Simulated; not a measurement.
**k-point convergence of GW for AlAs (F-43m)**

How dense a mesh does GW need for AlAs (F-43m), and how does the time grow?

Calculated with an electronic-structure code; G0W0 on PBE, plane waves, PAW; PAW set soft_1.

This is a report of a sequence of runs, with most program output left out.

## 1. Set-up

The structure is cubic, space group F-43m (No. 216). The conventional cell has a = 5.661 Å, b = 5.661 Å, c = 5.661 Å, α = 90.00°, β = 90.00°, γ = 90.00°. Al has 4 As at 2.45 Å nearest. Nearest to As lie 4 Al at 2.45 Å. Farther neighbours are not listed.

The cell and positions come from the Crystallography Open Database and are kept as given unless a step says otherwise.

## 2. The 4×4×4 mesh

G0W0 replaces the xc potential by the self-energy, built once from these orbitals. Only a window of levels is corrected, while the sums run over the empty bands that the input names. This step takes PAW set soft_1 files.

File input.yaml:

```yaml
crystal:
  lattice:
    - [0.0, 2.8304, 2.8304]
    - [2.8304, 0.0, 2.8304]
    - [2.8304, 2.8304, 0.0]
  atoms:
    - { symbol: Al, position: [0.0, 0.0, 0.0] }
    - { symbol: As, position: [0.25, 0.25, 0.25] }
kpoints:
  mp_grid: { grid: [4, 4, 4] }
hamiltonian:
  xc: pbe
  pseudopotentials: { kind: paw, paw: { folder: soft_1 } }
scf:
  occupations: { method: fixed }
gw:
  n_empty_bands: 102
  ecut_chi: 100
  qp_bands: [v2, c2]
  qp_kpoints: band_edges
  screening: { model: contour_deformation }
```

Started as:

```sh
$ dft run input.yaml --threads 3 --pin off --max-ram 92160MiB --backend cuda --events-out ev --progress --plain --runs-dir out --devices 1 --max-vram 13GiB
```

The job ended after 8 s (1 × NVIDIA H100 80GB HBM3 (shared by 6 runs) with 3 threads of AMD EPYC 7R13 (Zen 3), shared host; peak memory 1 GiB; 5.9 s of CPU time).

Numbers from this step:

| Quantity | Value |
| --- | --- |
| bands summed | 111 |
| RPA ε∞ on this mesh (eigenvalues) | 14.33, 14.33, 14.33 |
| plane waves in the screening matrix | 113 |
| q-points in the mesh | 64 |
| G0W0 gap on the mesh | 1.980 eV |
| k of the valence top | 0, 0, 0 |
| k of the conduction bottom | 0, -0.5, -0.5 |
| starting gap on the mesh | 1.421 eV |
| Z at the valence top | 0.7700 |
| Z at the conduction bottom | 0.7883 |
| least direct G0W0 gap on the computed points | 3.037 eV |

The gap on the mesh goes from 1.42 eV to 1.98 eV, a correction of +0.56 eV. Between the two edge states, bare exchange in place of the xc potential would open the gap by 5.77 eV, and correlation takes back 5.21 eV.

## 3. The 6×6×6 mesh

Only the mesh changes. It samples the long-range screening, which converges on its own terms.

input.yaml: that of step 2 with these lines changed.

```diff
@@ -9,3 +9,3 @@
 kpoints:
-  mp_grid: { grid: [4, 4, 4] }
+  mp_grid: { grid: [6, 6, 6] }
 hamiltonian:
```

It took 17 s on 1 × NVIDIA H100 80GB HBM3 (shared by 6 runs) with 3 threads; peak memory 1.1 GiB; 18 s of CPU time.

This step gave:

```
bands summed                                 : 111
RPA ε∞ on this mesh (eigenvalues)            : 10.13, 10.13, 10.13
plane waves in the screening matrix          : 113
q-points in the mesh                         : 216
G0W0 gap on the mesh                         : 2.030 eV
k of the valence top                         : 0, 0, 0
k of the conduction bottom                   : 0, -0.5, -0.5
starting gap on the mesh                     : 1.442 eV
Z at the valence top                         : 0.7703
Z at the conduction bottom                   : 0.7895
least direct G0W0 gap on the computed points : 3.049 eV
```

Against the run with 4×4×4 mesh, 102 empty bands, screening to 100 eV, PAW set soft_1 files, the gap moves by +0.05 eV, while the start moved by +0.02 eV.

## 4. The 8×8×8 mesh

input.yaml: that of step 3 with these lines changed.

```diff
@@ -9,3 +9,3 @@
 kpoints:
-  mp_grid: { grid: [6, 6, 6] }
+  mp_grid: { grid: [8, 8, 8] }
 hamiltonian:
```

Run time: 47 s. Hardware: 1 × NVIDIA H100 80GB HBM3 (shared by 6 runs) with 3 threads; peak memory 1.2 GiB; 67 s of CPU time.

Numbers from this step:

```
bands summed                                 : 111
RPA ε∞ on this mesh (eigenvalues)            : 9.036, 9.036, 9.036
plane waves in the screening matrix          : 113
G0W0 gap on the mesh                         : 2.041 eV
k of the valence top                         : 0, 0, 0
k of the conduction bottom                   : 0, -0.5, -0.5
starting gap on the mesh                     : 1.445 eV
least direct G0W0 gap on the computed points : 3.052 eV
```

Against the run with 6×6×6 mesh, 102 empty bands, screening to 100 eV, PAW set soft_1 files, the gap moves by +0.011 eV.

## 5. The 10×10×10 mesh

input.yaml: that of step 4 with these lines changed.

```diff
@@ -9,3 +9,3 @@
 kpoints:
-  mp_grid: { grid: [8, 8, 8] }
+  mp_grid: { grid: [10, 10, 10] }
 hamiltonian:
```

Run time: 2.3 min. Hardware: 1 × NVIDIA H100 80GB HBM3 (shared by 6 runs) with 3 threads; peak memory 1.3 GiB.

This step gave:

```
bands summed                                 : 111
RPA ε∞ on this mesh (eigenvalues)            : 8.718, 8.718, 8.718
plane waves in the screening matrix          : 113
G0W0 gap on the mesh                         : 2.044 eV
k of the valence top                         : 0, 0, 0
k of the conduction bottom                   : 0, -0.5, -0.5
starting gap on the mesh                     : 1.446 eV
least direct G0W0 gap on the computed points : 3.051 eV
```

Against the run with 8×8×8 mesh, 102 empty bands, screening to 100 eV, PAW set soft_1 files, the gap moves by +0.003 eV.

## 6. The meshes together

Times are wall times on 1 × NVIDIA H100 80GB HBM3 (shared by 6 runs) with 3 threads of AMD EPYC 7R13 (Zen 3), shared host, good to a factor of about two.

| mesh | points | irreducible | start (eV) | G0W0 (eV) | shift (eV) | RPA ε∞ (mean) | time |
| --- | --- | --- | --- | --- | --- | --- | --- |
| 4×4×4 | 64 | 8 | 1.421 | 1.980 | +0.559 | 14.33 | 8 s |
| 6×6×6 | 216 | 16 | 1.442 | 2.030 | +0.588 | 10.13 | 17 s |
| 8×8×8 | 512 | 29 | 1.445 | 2.041 | +0.596 | 9.04 | 47 s |
| 10×10×10 | 1000 | 47 | 1.446 | 2.044 | +0.598 | 8.72 | 2.3 min |

## 7. Summary of results

```yaml
4x4x4: 1.980 eV (shift +0.559)
6x6x6: 2.030 eV (shift +0.588)
8x8x8: 2.041 eV (shift +0.596)
10x10x10: 2.044 eV (shift +0.598)
settings: PBE start, 102 empty bands, 100 eV
```

In words: The shift is +0.56 eV on 4×4×4 and +0.60 eV on 10×10×10; the last step moves it by +0.002 eV. The RPA ε∞ (mean) ranges from 8.72 to 14.33 and ends at 8.72; the coarsest mesh overstates it. From 64 to 1000 points the time grows 17-fold. Bands and cutoff are modest here, so the values stand off the basis limit. The many-body steps are scalar-relativistic: spin-orbit coupling is not in them.

[Paths, hosts, dates, memory and timing lines, banners, echoed tables and standing remarks are left out of the program output.]

[Logs are printed without paths, hosts, clocks, repeated set-up lines and the standing remarks that a program may print on its own settings, such as how far it seeks lower states.]

[Runs of the session that timed out or met a known fault of the program may be left out.]

[Cells called generated may have been cut or substituted from an entry of the Crystallography Open Database or the Materials Project.]

[Hosts, paths, dates, database ids (printed as entryN), source tags and the programs' standing remarks are cut or masked in the printed files.]
